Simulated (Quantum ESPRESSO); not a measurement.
# KBr (Fm-3m): phonons by level of theory, part 2 of 2

Wanted: the same phonon run on KBr (Fm-3m) at several levels.

Quantum ESPRESSO 7.5; DFT LDA, scalar-relativistic, plane waves, PseudoDojo norm-conserving pseudopotentials.

So far, mean static dielectric tensor (ions relaxed, fixed cell): step 6 (modes with the sum rule) 4.85; step 11 (PBE PseudoDojo norm-conserving, cell volume +16.6 %, cutoff 74 …) 5.69.

## Step 15: Ground state, PBEsol, PseudoDojo NC

scf.in

```
&control
   calculation = 'scf'
   prefix = 'x'
   outdir = './tmp'
   pseudo_dir = './pseudo'
   tprnfor = .true.
   tstress = .true.
/
&system
   ibrav = 0
   nat = 2
   ntyp = 2
   ecutwfc = 74.0
   occupations = 'fixed'
   nbnd = 10
/
&electrons
   conv_thr = 1.0d-12
   mixing_beta = 0.7
   electron_maxstep = 100
/
ATOMIC_SPECIES
 K      39.0983  K.upf
 Br     79.9040  Br.upf
CELL_PARAMETERS angstrom
     0.000000000    3.274232624    3.274232624
     3.274232624    0.000000000    3.274232624
     3.274232624    3.274232624    0.000000000
ATOMIC_POSITIONS crystal
 K      0.000000000   0.000000000   0.000000000
 Br     0.500000000   0.500000000   0.500000000
K_POINTS automatic
 6 6 6 0 0 0
```

On the command line:

```console
$ OMP_NUM_THREADS=1 mpirun -n 4 pw.x -nk 4 -in scf.in > scf.out
```

Elapsed: 7.5 s, on 4 MPI ranks of Intel Xeon at 2.70GHz, shared host.

Read from the output:

```yaml
pressure: -0.001 GPa
```

## Step 16: Linear response at Γ, PBEsol, PseudoDojo NC

It starts from a fresh copy of the ground state of step 15.

ph.in

```
phonons
&inputph
   prefix = 'x'
   outdir = './tmp'
   fildyn = 'g.dyn'
   tr2_ph = 1.0d-18
   epsil = .true.
/
0.000000000000 0.000000000000 0.000000000000
```

On the command line:

```console
$ OMP_NUM_THREADS=1 mpirun -n 4 ph.x -nk 4 -in ph.in > ph.out
```

Run time: 2.1 min. Hardware: 4 MPI ranks.

Read from the output:

- miss of the charge sum rule: 0.002190 e
- largest acoustic frequency at the zone centre before the sum rule: -9.58 cm⁻¹
- highest optical zone-centre mode (no LO-TO term): 111 cm⁻¹
- lowest optical zone-centre mode: 111 cm⁻¹
- mean high-frequency dielectric constant: 2.622
- largest Born charge in size (third of the trace): 1.125 e

Born charge (rows field, columns displacement), before the sum rule (e), principal values of the symmetric part by kind of site:

```
atom  atoms with these values    low  middle   high   mean
  K1                        1   1.12    1.12   1.12   1.12
 Br2                        1  -1.13   -1.13  -1.13  -1.13
```

In full for K1:

```
1.12 0.00 0.00
0.00 1.12 0.00
0.00 0.00 1.12
```

The acoustic modes at Γ come out as far as 9.6 cm⁻¹ from zero, where they should vanish, a small numerical error; the Born charges miss their sum rule by 0.0022 e, which is good.

## Step 17: Zone-centre analysis, PBEsol, PseudoDojo NC

dynmat.in

```
&input
   fildyn = 'g.dyn'
   asr = 'simple'
   fileig = 'dynmat.eig'
   lperm = .true.
/
```

On the command line:

```console
$ dynmat.x -in dynmat.in > dynmat.out
```

Wall time 0.7 s (1 thread).

Numbers from this step:

```
highest optical zone-centre mode (no LO-TO term) : 111.7 cm⁻¹
lowest optical zone-centre mode                  : 111.7 cm⁻¹
mean static dielectric constant                  : 5.326
```

Unit eigenvectors of the mass-weighted matrix after the sum rule; no LO-TO term. The modes at Γ (shares of kinetic energy by element, %):

```
mode  frequency (cm⁻¹)  symmetry  K %  Br %
   1               0.0  acoustic   33    67
   2               0.0  acoustic   33    67
   3               0.0  acoustic   33    67
   4             111.7       T1u   67    33
   5             111.7       T1u   67    33
   6             111.7       T1u   67    33
```

With PBEsol and PseudoDojo NC the highest optical mode lies at 112 cm⁻¹, -14.1 % from the first level, in a cell 8.6 % larger.

## Step 18: Check by a frozen phonon, PBEsol, PseudoDojo NC

frozen.in

```
&control
   calculation = 'scf'
   prefix = 'x'
   outdir = './tmp'
   pseudo_dir = './pseudo'
   tprnfor = .true.
/
&system
   ibrav = 0
   nat = 2
   ntyp = 2
   ecutwfc = 74.0
   occupations = 'fixed'
   nbnd = 10
/
&electrons
   conv_thr = 1.0d-11
   mixing_beta = 0.7
   electron_maxstep = 100
/
ATOMIC_SPECIES
 K      39.0983  K.upf
 Br     79.9040  Br.upf
CELL_PARAMETERS angstrom
     0.000000000    3.274232624    3.274232624
     3.274232624    0.000000000    3.274232624
     3.274232624    3.274232624    0.000000000
ATOMIC_POSITIONS crystal
 K     -0.002290613   0.002290613   0.002290613
 Br     0.501120874   0.498879126   0.498879126
K_POINTS automatic
 6 6 6 0 0 0
```

On the command line:

```console
$ OMP_NUM_THREADS=1 mpirun -n 4 pw.x -nk 4 -in frozen.in > frozen.out
```

Run time: 13 s. Hardware: 4 MPI ranks.

Numbers from this step:

```
frequency from the forces      : 111.8 cm⁻¹
frequency from linear response : 111.7 cm⁻¹
```

The forces give 111.8 cm⁻¹ against 111.7 cm⁻¹ from linear response after the sum rule and 111.0 cm⁻¹ before it.

## Step 19: Modes along a direction of q (0 0 1)

dynmat.in

```
&input
   fildyn = 'g.dyn'
   asr = 'simple'
   fileig = 'dynmat.eig'
   q(1) = 0.0
   q(2) = 0.0
   q(3) = 1.0
/
```

On the command line:

```console
$ dynmat.x -in dynmat.in > dynmat.out
```

Elapsed: 0.68 s, on 1 thread.

Numbers from this step:

```yaml
highest_mode_moved_by_the_lo_to_term: 159.2 cm⁻¹
```

Zone-centre frequencies as printed; negative means imaginary. Modes:

```
mode  frequency (cm⁻¹)
   1                 0
   2                 0
   3                 0
   4             111.7
   5             111.7
   6             159.2
```

The field moves one mode, from 112 to 159 cm⁻¹; the others stay.

## Step 20: All levels side by side

Simple sum rule. Levels:

```
functional                  potentials  ecutwfc (Ry)  k mesh  volume (Å³/atom)  pressure (GPa)  gap (eV)  optical mode 1 (cm⁻¹)  optical mode 2 (cm⁻¹)  optical mode 3 (cm⁻¹)  mean ε∞  CPU time (s)
       LDA  PseudoDojo norm-conserving            72   6x6x6             32.31           -0.01     4.325                  130.1                  130.1                  130.1    2.766         566.2
       PBE  PseudoDojo norm-conserving            74   6x6x6             37.65               0     4.314                  100.4                  100.4                  100.4    2.502         569.1
    PBEsol  PseudoDojo norm-conserving            74   6x6x6              35.1               0      4.34                  111.7                  111.7                  111.7    2.622         538.7
```

## Step 21: What came out

```yaml
space_group_after_relaxation: Fm-3m
volume_per_atom: 32.3 Å³
gap_on_the_k_mesh: 4.32 eV
highest_optical_zone_centre_mode_no_lo_to_term: 130.1 cm⁻¹
highest_mode_moved_by_the_lo_to_term: 172.3 cm⁻¹
mean_high_frequency_dielectric_constant: 2.77
largest_born_charge_in_size_third_of_the_trace: 1.10 e
mean_static_dielectric_constant: 4.85
imaginary_optical_modes_at_the_zone_centre_first_level_no_q_mesh_in_this_session: none
highest_listed_optical_mode_lda_with_pseudodojo_nc: 130.1 cm⁻¹
highest_listed_optical_mode_pbe_with_pseudodojo_nc: 100.4 cm⁻¹
highest_listed_optical_mode_pbesol_with_pseudodojo_nc: 111.7 cm⁻¹
```

**Reading.** Counted from their means, the levels span 15.3 % in volume and 26.0 % in the highest listed mode. Levels with a larger cell give a softer mode. ε∞ runs from 2.502 to 2.766 over the levels. At the LDA level the optical modes of KBr (Fm-3m) at the zone centre (no LO-TO term) lie at 130 cm⁻¹. Along the directions run, the highest mode that the macroscopic field moves lies at 172 cm⁻¹. Lattice motion raises the mean dielectric constant from 2.766 to 4.852. The Born charge of Br is -1.104 e against a formal charge of -1, somewhat above it. The Lyddane-Sachs-Teller relation holds: (ωLO/ωTO)² is 1.75 and ε₀/ε∞ is 1.75. These are harmonic frequencies at zero temperature: anharmonic shifts and linewidths and thermal expansion are left out.

[Host names and launcher messages were left out of these logs when they were recorded.]

[Logs are printed without paths, hosts, clocks, repeated set-up lines and the standing remarks that a program may print on its own settings, such as how far it seeks lower states.]

[Hosts, paths, dates, database ids (printed as entryN), source tags and the programs' standing remarks are cut or masked in the printed files.]
